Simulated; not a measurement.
# The self-interstitial Mg_i (4-fold void) in MgH2 (P4_2/mnm) at charge 0

Aim: the structure, spin and electronic states of Mg_i (4-fold void) in MgH2 (P4_2/mnm) with charge 0. The model is a cell of 72 host atoms with 1 Mg put in.

Program: an electronic-structure code. Level of theory: plane-wave PAW DFT, PBEsol; relaxation and single points of a defect supercell. Results are calculated unless marked as measured.

## 1. The structure

The cell holds 73 atoms: 25 Mg and 48 H. Cell: a = 8.954 Å, b = 8.954 Å, c = 9.023 Å, α = 90.0°, β = 90.0°, γ = 90.0°. It derives from MgH2 (space group P4_2/mnm). Nearest the centre at fractional (0.250, 0.000, 0.750): Mg73 at 0.00 Å, H33 at 1.79 Å, H36 at 1.79 Å, H16 at 1.79 Å, H17 at 1.79 Å, Mg14 at 2.36 Å, Mg31 at 2.36 Å, Mg50 at 2.36 Å.

The host's dielectric constants go in as inputs: (4.16, 4.16, 4.21) for the electrons alone, (11.89, 11.89, 8.50) with the ions, from a response run on this crystal (DFPT, PBEsol) at that run's own cell.

The cell's shortest repeat is 9.0 Å.

## 2. Relaxation, PBEsol

Random displacements of about 0.05 Å break the site symmetry at the start, so that the relaxation can reach a distorted minimum if there is one. Forces are taken at one point at (¼, ¼, ¼).

Contents of q0.relax/input.yaml:

```yaml
crystal:
  lattice:
    - [8.95437031, 0.0, 0.0]
    - [0.0, 8.95437031, 0.0]
    - [0.0, 0.0, 9.0232221]
  atoms:
    - { symbol: Mg, position: [0.25, 0.25, 0.16666667] }
    - { symbol: Mg, position: [0.0, 0.0, 0.0] }
    - { symbol: H, position: [0.34777188, 0.34777188, 0.0] }
    - { symbol: H, position: [0.40222812, 0.09777188, 0.16666667] }
    - { symbol: H, position: [0.15222812, 0.15222812, 0.0] }
    - { symbol: H, position: [0.09777188, 0.40222812, 0.16666667] }
    - { symbol: Mg, position: [0.25, 0.25, 0.5] }
    - { symbol: Mg, position: [0.0, 0.0, 0.33333333] }
    - { symbol: H, position: [0.34777188, 0.34777188, 0.33333333] }
    - { symbol: H, position: [0.40222812, 0.09777188, 0.5] }
    - { symbol: H, position: [0.15222812, 0.15222812, 0.33333333] }
    - { symbol: H, position: [0.09777188, 0.40222812, 0.5] }
    - { symbol: Mg, position: [0.25, 0.25, 0.83333333] }
    - { symbol: Mg, position: [0.0, 0.0, 0.66666667] }
    - { symbol: H, position: [0.34777188, 0.34777188, 0.66666667] }
    - { symbol: H, position: [0.40222812, 0.09777188, 0.83333333] }
    - { symbol: H, position: [0.15222812, 0.15222812, 0.66666667] }
    - { symbol: H, position: [0.09777188, 0.40222812, 0.83333333] }
    - { symbol: Mg, position: [0.25, 0.75, 0.16666667] }
    - { symbol: Mg, position: [0.0, 0.5, 0.0] }
    - { symbol: H, position: [0.34777188, 0.84777188, 0.0] }
    - { symbol: H, position: [0.40222812, 0.59777188, 0.16666667] }
    - { symbol: H, position: [0.15222812, 0.65222812, 0.0] }
    - { symbol: H, position: [0.09777188, 0.90222812, 0.16666667] }
    - { symbol: Mg, position: [0.25, 0.75, 0.5] }
    - { symbol: Mg, position: [0.0, 0.5, 0.33333333] }
    - { symbol: H, position: [0.34777188, 0.84777188, 0.33333333] }
    - { symbol: H, position: [0.40222812, 0.59777188, 0.5] }
    - { symbol: H, position: [0.15222812, 0.65222812, 0.33333333] }
    - { symbol: H, position: [0.09777188, 0.90222812, 0.5] }
    - { symbol: Mg, position: [0.25, 0.75, 0.83333333] }
    - { symbol: Mg, position: [0.0, 0.5, 0.66666667] }
    - { symbol: H, position: [0.34777188, 0.84777188, 0.66666667] }
    - { symbol: H, position: [0.40222812, 0.59777188, 0.83333333] }
    - { symbol: H, position: [0.15222812, 0.65222812, 0.66666667] }
    - { symbol: H, position: [0.09777188, 0.90222812, 0.83333333] }
    - { symbol: Mg, position: [0.75, 0.25, 0.16666667] }
    - { symbol: Mg, position: [0.5, 0.0, 0.0] }
    - { symbol: H, position: [0.84777188, 0.34777188, 0.0] }
    - { symbol: H, position: [0.90222812, 0.09777188, 0.16666667] }
    - { symbol: H, position: [0.65222812, 0.15222812, 0.0] }
    - { symbol: H, position: [0.59777188, 0.40222812, 0.16666667] }
    - { symbol: Mg, position: [0.75, 0.25, 0.5] }
    - { symbol: Mg, position: [0.5, 0.0, 0.33333333] }
    - { symbol: H, position: [0.84777188, 0.34777188, 0.33333333] }
    - { symbol: H, position: [0.90222812, 0.09777188, 0.5] }
    - { symbol: H, position: [0.65222812, 0.15222812, 0.33333333] }
    - { symbol: H, position: [0.59777188, 0.40222812, 0.5] }
    - { symbol: Mg, position: [0.75, 0.25, 0.83333333] }
    - { symbol: Mg, position: [0.5, 0.0, 0.66666667] }
    - { symbol: H, position: [0.84777188, 0.34777188, 0.66666667] }
    - { symbol: H, position: [0.90222812, 0.09777188, 0.83333333] }
    - { symbol: H, position: [0.65222812, 0.15222812, 0.66666667] }
    - { symbol: H, position: [0.59777188, 0.40222812, 0.83333333] }
    - { symbol: Mg, position: [0.75, 0.75, 0.16666667] }
    - { symbol: Mg, position: [0.5, 0.5, 0.0] }
    - { symbol: H, position: [0.84777188, 0.84777188, 0.0] }
    - { symbol: H, position: [0.90222812, 0.59777188, 0.16666667] }
    - { symbol: H, position: [0.65222812, 0.65222812, 0.0] }
    - { symbol: H, position: [0.59777188, 0.90222812, 0.16666667] }
    - { symbol: Mg, position: [0.75, 0.75, 0.5] }
    - { symbol: Mg, position: [0.5, 0.5, 0.33333333] }
    - { symbol: H, position: [0.84777188, 0.84777188, 0.33333333] }
    - { symbol: H, position: [0.90222812, 0.59777188, 0.5] }
    - { symbol: H, position: [0.65222812, 0.65222812, 0.33333333] }
    - { symbol: H, position: [0.59777188, 0.90222812, 0.5] }
    - { symbol: Mg, position: [0.75, 0.75, 0.83333333] }
    - { symbol: Mg, position: [0.5, 0.5, 0.66666667] }
    - { symbol: H, position: [0.84777188, 0.84777188, 0.66666667] }
    - { symbol: H, position: [0.90222812, 0.59777188, 0.83333333] }
    - { symbol: H, position: [0.65222812, 0.65222812, 0.66666667] }
    - { symbol: H, position: [0.59777188, 0.90222812, 0.83333333] }
    - { symbol: Mg, position: [0.25, 0.0, 0.75] }
  host:
    repeats: [2, 2, 3]
    atoms:
      - { symbol: Mg, position: [0.5, 0.5, 0.5] }
      - { symbol: Mg, position: [0.0, 0.0, 0.0] }
      - { symbol: H, position: [0.69554375, 0.69554375, 0.0] }
      - { symbol: H, position: [0.80445625, 0.19554375, 0.5] }
      - { symbol: H, position: [0.30445625, 0.30445625, 0.0] }
      - { symbol: H, position: [0.19554375, 0.80445625, 0.5] }
basis:
  ecutwfc: 420
  xc_grid: 2
hamiltonian:
  xc: pbesol
kpoints:
  mp_grid: { grid: [1, 1, 1], shift: [0.25, 0.25, 0.25] }
scf:
  occupations: { method: fixed }
  max_iter: 60
output:
  forces: true
  charged_corrections:
    epsilon: [4.16, 4.16, 4.21]
    static_epsilon: [11.89, 11.89, 8.5]
    defect_position: [0.25, 0.0, 0.75]
relax:
  f_tol: 0.02
  max_steps: 80
  random_displacement: { amplitude: 0.05, seed: 7796 }
checkpoint:
  write: "../q0.relax.run"
  compress: false
  write_wavefunctions: true
  write_every: 100000
```

Launch:

```sh
$ dft run input.yaml --threads 4 --pin off --max-ram 7536MiB --backend cpu --events-out ev --progress --plain --runs-dir out
```

Numbers of over 12 decimals in the logs are rounded to 6 here.

What it wrote:

```text
[... repeated set-up lines and file paths are left out, and long positions are rounded to six places ...]
Engine: dft, x86_64-unknown-linux-gnu
Pseudopotentials: kind: paw
Pseudopotential: Mg, paw, valence charge 10, recommended cutoff 420 eV (normal), Mg.paw
Pseudopotential: H, paw, valence charge 1, recommended cutoff 420 eV (normal), H.paw
Functional definition: PBEsol
  exchange = pbesol_x
  correlation = pbesol_c
Crystal: 73 atoms, lattice volume = 723.489 Å³
Basis set: ecut = 420 eV, 14111 PW (Γ), exchange–correlation on 120×120×128 points (8 copies of the dense FFT grid, shifted against one another)
Bands: 222, of which v1, the nominal top of the filled ones, is band 149 counted from 1 (148 counted from 0)
Symmetry: 1 space group operations
k-points: 1
Non-local potential: Mg, projectors of the file, l = 0: 3, l = 1: 2, l = 2: 1
Non-local potential: H, projectors of the file, l = 0: 2, l = 1: 1
PAW form: soft (Blöchl's): semilocal exchange-correlation on the pseudo side does not see the compensation charge
PAW frozen core: Mg, regenerated for the run's functional, and the local potential with it (the file was generated under x = pbe(κ = 0.804, μ = 0.219515), c = pbe(β = 0.066725))
PAW one-centre angular grid: Mg, 110 points (default); XC on 64 Gauss nodes
PAW one-centre angular grid: H, 110 points (default); XC on 64 Gauss nodes
Initial density: superposition of atomic densities (neutral atoms: chi_scale 0, normalization atom), corrected by the library's trained network
Initial wavefunctions: pseudopotential atomic-orbital guess
Functional: x = pbesol(κ = 0.804, μ = 0.123457), c = pbesol(β = 0.046)
SCF iter   1: F=—  HF=-48558.846368 eV  |F-HF|=—  |Δ(HF+E_count)|=         —  Δρ=9.79e-3  dr2=6.73e-1  ethr=1.77e-3  ⟨swp⟩=6.0  Hψ=638  notcnv=0  defer=71
preconditioner: auto → Resta (q_TF=auto, 2.353 Å⁻¹)  ε∞=2.7  [insulator: Δε(μ)=0.344 eV  Ē_g=10.583 eV  n_scr=170 (ndim 8)  ℏωp=13.7 eV  f_vac=0.000  ε∞_Penn≈2.7]
SCF iter   2: F=—  HF=-48558.677719 eV  |F-HF|=—  |Δ(HF+E_count)|=   1.69e-1  Δρ=4.68e-3  dr2=1.50e-1  ethr=2.26e-4  ⟨swp⟩=2.0  Hψ=233  notcnv=0  defer=71
SCF iter   3: F=—  HF=-48558.636323 eV  |F-HF|=—  |Δ(HF+E_count)|=   4.14e-2  Δρ=8.15e-4  dr2=1.55e-2  ethr=5.04e-5  ⟨swp⟩=3.0  Hψ=210  notcnv=0  defer=71
SCF iter   4: F=—  HF=-48558.634378 eV  |F-HF|=—  |Δ(HF+E_count)|=   1.95e-3  Δρ=3.33e-4  dr2=1.05e-3  ethr=5.20e-6  ⟨swp⟩=3.0  Hψ=194  notcnv=0  defer=71
SCF iter   5: F=—  HF=-48558.634851 eV  |F-HF|=—  |Δ(HF+E_count)|=   4.73e-4  Δρ=8.49e-5  dr2=6.89e-5  ethr=3.51e-7  ⟨swp⟩=2.0  Hψ=223  notcnv=0  defer=71
SCF iter   6: F=-48558.634865 eV  HF=-48558.634865 eV  |F-HF|=1.79e-7  |Δ(HF+E_count)|=   1.41e-5  Δρ=1.33e-5  dr2=1.89e-6  ethr=3.36e-9  ⟨swp⟩=6.0  Hψ=675  notcnv=0
SCF 1 converged in 6 iterations: F = -48558.634865 eV  dr2 = 1.89e-6
  greatest PAW one-centre occupation: 1.000 electrons in one spin orbital (limit 2), on the Mg atom at site 72 (counted from 0), in its partial waves of l = 1
relax step   1: F+E_penalty+E_count = -48558.63486519 eV  Δ(F+E_penalty+E_count) = +0.000e0 eV  max|allowed force component| = 4.183e0 eV/Å  Δτ_max = 0.0000 Å  (6 SCF iters, dr2 threshold 1.00e-5 eV, accepted)
[... the SCF cycles and remarks between the steps are left out from here to the last step ...]
relax step   2: F+E_penalty+E_count = -48561.13063180 eV  Δ(F+E_penalty+E_count) = -2.496e0 eV  max|allowed force component| = 1.812e0 eV/Å  Δτ_max = 0.1965 Å  (5 SCF iters, dr2 threshold 1.00e-4 eV, accepted)
relax step   3: F+E_penalty+E_count = -48561.96624929 eV  Δ(F+E_penalty+E_count) = -8.356e-1 eV  max|allowed force component| = 3.650e-1 eV/Å  Δτ_max = 0.1988 Å  (5 SCF iters, dr2 threshold 1.00e-4 eV, accepted)
relax step   4: F+E_penalty+E_count = -48562.18063779 eV  Δ(F+E_penalty+E_count) = -2.144e-1 eV  max|allowed force component| = 1.571e-1 eV/Å  Δτ_max = 0.2000 Å  (5 SCF iters, dr2 threshold 8.33e-6 eV, accepted)
relax step   5: F+E_penalty+E_count = -48562.25266264 eV  Δ(F+E_penalty+E_count) = -7.202e-2 eV  max|allowed force component| = 1.470e-1 eV/Å  Δτ_max = 0.2000 Å  (5 SCF iters, dr2 threshold 1.54e-6 eV, accepted)
relax step   6: F+E_penalty+E_count = -48562.29310129 eV  Δ(F+E_penalty+E_count) = -4.044e-2 eV  max|allowed force component| = 1.094e-1 eV/Å  Δτ_max = 0.1963 Å  (5 SCF iters, dr2 threshold 4.00e-6 eV, accepted)
relax step   7: F+E_penalty+E_count = -48562.30283710 eV  Δ(F+E_penalty+E_count) = -9.736e-3 eV  max|allowed force component| = 6.263e-2 eV/Å  Δτ_max = 0.2000 Å  (5 SCF iters, dr2 threshold 6.64e-6 eV, accepted)
relax step   8: F+E_penalty+E_count = -48562.31798438 eV  Δ(F+E_penalty+E_count) = -1.515e-2 eV  max|allowed force component| = 4.955e-2 eV/Å  Δτ_max = 0.1408 Å  (5 SCF iters, dr2 threshold 1.28e-6 eV, accepted)
relax step   9: F+E_penalty+E_count = -48562.32186745 eV  Δ(F+E_penalty+E_count) = -3.883e-3 eV  max|allowed force component| = 2.648e-2 eV/Å  Δτ_max = 0.0350 Å  (5 SCF iters, dr2 threshold 8.04e-7 eV, accepted)
relax step  10: F+E_penalty+E_count = -48562.32166503 eV  Δ(F+E_penalty+E_count) = +2.024e-4 eV  max|allowed force component| = 3.610e-2 eV/Å  Δτ_max = 0.0267 Å  (5 SCF iters, rejected (line search))
SCF iter   1: F=—  HF=-48562.325433 eV  |F-HF|=—  |Δ(HF+E_count)|=         —  Δρ=1.02e-3  dr2=6.18e-3  ethr=2.18e-5  ⟨swp⟩=5.0  Hψ=336  notcnv=0  defer=71
SCF iter   2: F=—  HF=-48562.324223 eV  |F-HF|=—  |Δ(HF+E_count)|=   1.21e-3  Δρ=5.52e-4  dr2=1.84e-3  ethr=2.08e-6  ⟨swp⟩=1.0  Hψ=230  notcnv=0  defer=71
SCF iter   3: F=—  HF=-48562.323706 eV  |F-HF|=—  |Δ(HF+E_count)|=   5.16e-4  Δρ=3.07e-5  dr2=6.73e-6  ethr=6.17e-7  ⟨swp⟩=2.0  Hψ=204  notcnv=0  defer=69
SCF iter   4: F=—  HF=-48562.323676 eV  |F-HF|=—  |Δ(HF+E_count)|=   3.01e-5  Δρ=1.35e-5  dr2=7.12e-7  ethr=2.26e-9  ⟨swp⟩=2.0  Hψ=279  notcnv=0  defer=67
SCF iter   5: F=-48562.323677 eV  HF=-48562.323677 eV  |F-HF|=4.23e-9  |Δ(HF+E_count)|=   3.87e-7  Δρ=1.60e-6  dr2=1.91e-8  ethr=3.36e-11  ⟨swp⟩=4.0  Hψ=611  notcnv=0
SCF 11 converged in 5 iterations: F = -48562.323677 eV  dr2 = 1.91e-8
relax step  11: F+E_penalty+E_count = -48562.32367663 eV  Δ(F+E_penalty+E_count) = -1.809e-3 eV  max|allowed force component| = 8.603e-3 eV/Å  Δτ_max = 0.0129 Å  (5 SCF iters, accepted)
NSCF: frozen V_eff on 1 k-points
the band table was solved once a step of the walk had ended and its energy, with any forces and stress, was formed, with the checks that follow a solve (1066 applications of the Hamiltonian). They found nothing against the state; [...]
SCF converged after 5 iterations
Free energy (F): -48562.323677 eV
Harris-Foulkes:  -48562.323677 eV  (|F-HF|=4.23e-9)
Internal energy: -48562.323677 eV  (E = F + TS)
E sigma→0 (E₀):  -48562.323677 eV
Fermi energy:    5.756992 eV
--- Per-component energies (eV) ---
  E_band       = -9233.929315
  E_kinetic    = 2564.603698
  E_local      = -42673.677975  (includes V_loc(G=0)·N_el)
  E_nonlocal   = 2464.181248
  E_hartree    = 15297.179603
  E_xc         = -1153.298503
  E_vxc        = -1499.131600  (∫ρ·V_xc dr)
  E_paw        = -7046.276155  (= ΣΔE_a)
  E_vpaw       = -684.203092  (= ΣTr[D̂ρ^β])
  E_aug_tail   = -0.058966  (compensation charges beyond the density's cutoff)
  E_ewald      = -18016.448185
  E_core_change = 1.471557  (= ΣΔE_core)
  E_smearing   = -0.000000  (= −TS)
  E_closure    = -0.000000  (closes the sum)
  Σ components = -48562.323677   (vs F -48562.323677, Δ=0.00e0)
--- Forces (eV/Å), atoms counted from 1 ---
  atom   1  Mg    -0.00050186    -0.00309946    -0.00291770
  atom   2  Mg     0.00167050     0.00206776    -0.00192739
  [... 10 atoms left out ...]
  atom  13  Mg     0.00065626    -0.00606517     0.00097672
  atom  14  Mg    -0.00089751    -0.00084697     0.00188068
  [... 1 atom left out ...]
  atom  16  H      0.00444513     0.00552962    -0.00208985
  atom  17  H     -0.00124256    -0.00230830    -0.00400954
  [... 3 atoms left out ...]
  atom  21  H     -0.00164126    -0.00347089     0.00410867
  [... 9 atoms left out ...]
  atom  31  Mg    -0.00023873     0.00280311    -0.00370111
  [... 1 atom left out ...]
  atom  33  H     -0.00040339    -0.00256779     0.00305398
  [... 2 atoms left out ...]
  atom  36  H      0.00087860    -0.00016788    -0.00116808
  [... 13 atoms left out ...]
  atom  50  Mg    -0.00185442     0.00060306     0.00222181
  [... 22 atoms left out ...]
  atom  73  Mg     0.00114019    -0.00091574     0.00146175
  max |Σ_I F_I| component: 1.75e-5 eV/Å
--- Band table (eV) ---
  k-point 0: bands = ["-71.3123", "-71.3093", "-71.1160", "-71.0294", [... 214 left out ...] "13.1103", "13.1602", "13.2115", "13.4142"]
--- Relaxed structure (11 steps of the walk, 10 accepted, 0 SCFs on fresh bases) ---
  F+E_penalty+E_count = -48562.32367663 eV   max|allowed force component| = 8.603e-3 eV/Å
  atoms:
    - { symbol: Mg, position: [0.247701, 0.247082, 0.170913] }
    - { symbol: Mg, position: [0.007025, 0.003126, 0.001589] }
    [... 10 atoms left out ...]
    - { symbol: Mg, position: [0.255424, 0.273799, 0.843129] }
    - { symbol: Mg, position: [-0.057087, 0.018671, 0.666954] }
    [... 1 atom left out ...]
    - { symbol: H, position: [0.394944, 0.088524, 0.811000] }
    - { symbol: H, position: [0.139082, 0.174941, 0.672721] }
    [... 3 atoms left out ...]
    - { symbol: H, position: [0.340596, 0.847159, -0.013500] }
    [... 9 atoms left out ...]
    - { symbol: Mg, position: [0.243878, 0.724437, 0.837713] }
    [... 1 atom left out ...]
    - { symbol: H, position: [0.360256, 0.826515, 0.661648] }
    [... 2 atoms left out ...]
    - { symbol: H, position: [0.105916, 0.914336, 0.808634] }
    [... 13 atoms left out ...]
    - { symbol: Mg, position: [0.555975, -0.017945, 0.666989] }
    [... 22 atoms left out ...]
    - { symbol: Mg, position: [0.249479, 0.000607, 0.667185] }
```

It took 23 s on 4 threads of Intel Xeon 6975P-C (Granite Rapids), shared host; peak memory 1.2 GiB.

Relaxation path:

| step | energy less that of the first step (eV) | largest force component (eV/Å) |
| --- | --- | --- |
| 1 | 0.0000 | 4.1833 |
| 2 | -2.4958 | 1.8119 |
| 3 | -3.3314 | 0.3650 |
| 4 | -3.5458 | 0.1571 |
| 5 | -3.6178 | 0.1470 |
| 6 | -3.6582 | 0.1094 |
| 7 | -3.6680 | 0.0626 |
| 8 | -3.6831 | 0.0495 |
| 9 | -3.6870 | 0.0265 |
| 10 | -3.6868 | 0.0361 |
| 11 | -3.6888 | 0.0086 |

Relaxation step 10 was tried and not accepted.

The atoms that moved most (Å, from the sites as typed, ahead of the random displacement, the mean shift of all atoms taken out):

| atom | dx | dy | dz | length |
| --- | --- | --- | --- | --- |
| Mg73 | -0.002 | 0.002 | -0.740 | 0.740 |
| Mg14 | -0.508 | 0.164 | 0.010 | 0.534 |
| Mg50 | 0.504 | -0.164 | 0.010 | 0.530 |
| H53 | 0.265 | -0.065 | 0.043 | 0.276 |
| H10 | -0.075 | -0.103 | 0.240 | 0.271 |
| H69 | -0.258 | 0.057 | -0.023 | 0.265 |
| H36 | 0.076 | 0.105 | -0.216 | 0.252 |
| Mg31 | -0.052 | -0.233 | 0.046 | 0.243 |

The largest force component ends at 0.0086 eV/Å, within the tolerance of 0.02 eV/Å. The energy fell by 3.69 eV, counted from the randomly displaced start.

Neighbours of Mg73 at the end:

| atom | distance (Å) |
| --- | --- |
| H33 | 1.848 |
| H17 | 1.848 |
| H36 | 1.969 |
| H10 | 1.971 |
| H16 | 2.000 |
| H30 | 2.000 |
| Mg50 | 2.749 |
| Mg14 | 2.750 |

[end of part 1 of 3]

[Logs are printed without paths, hosts, clocks, repeated set-up lines and the standing remarks that a program may print on its own settings, such as how far it seeks lower states.]

[Hosts, paths, dates, database ids (printed as entryN), source tags and the programs' standing remarks are cut or masked in the printed files.]

[A defect's name tells the site on which it was built; relaxed atoms can leave that site.]

[For some hosts the program warned that the k-mesh of the response run may be too coarse for force constants and the static dielectric constant; such warnings are not shown here.]
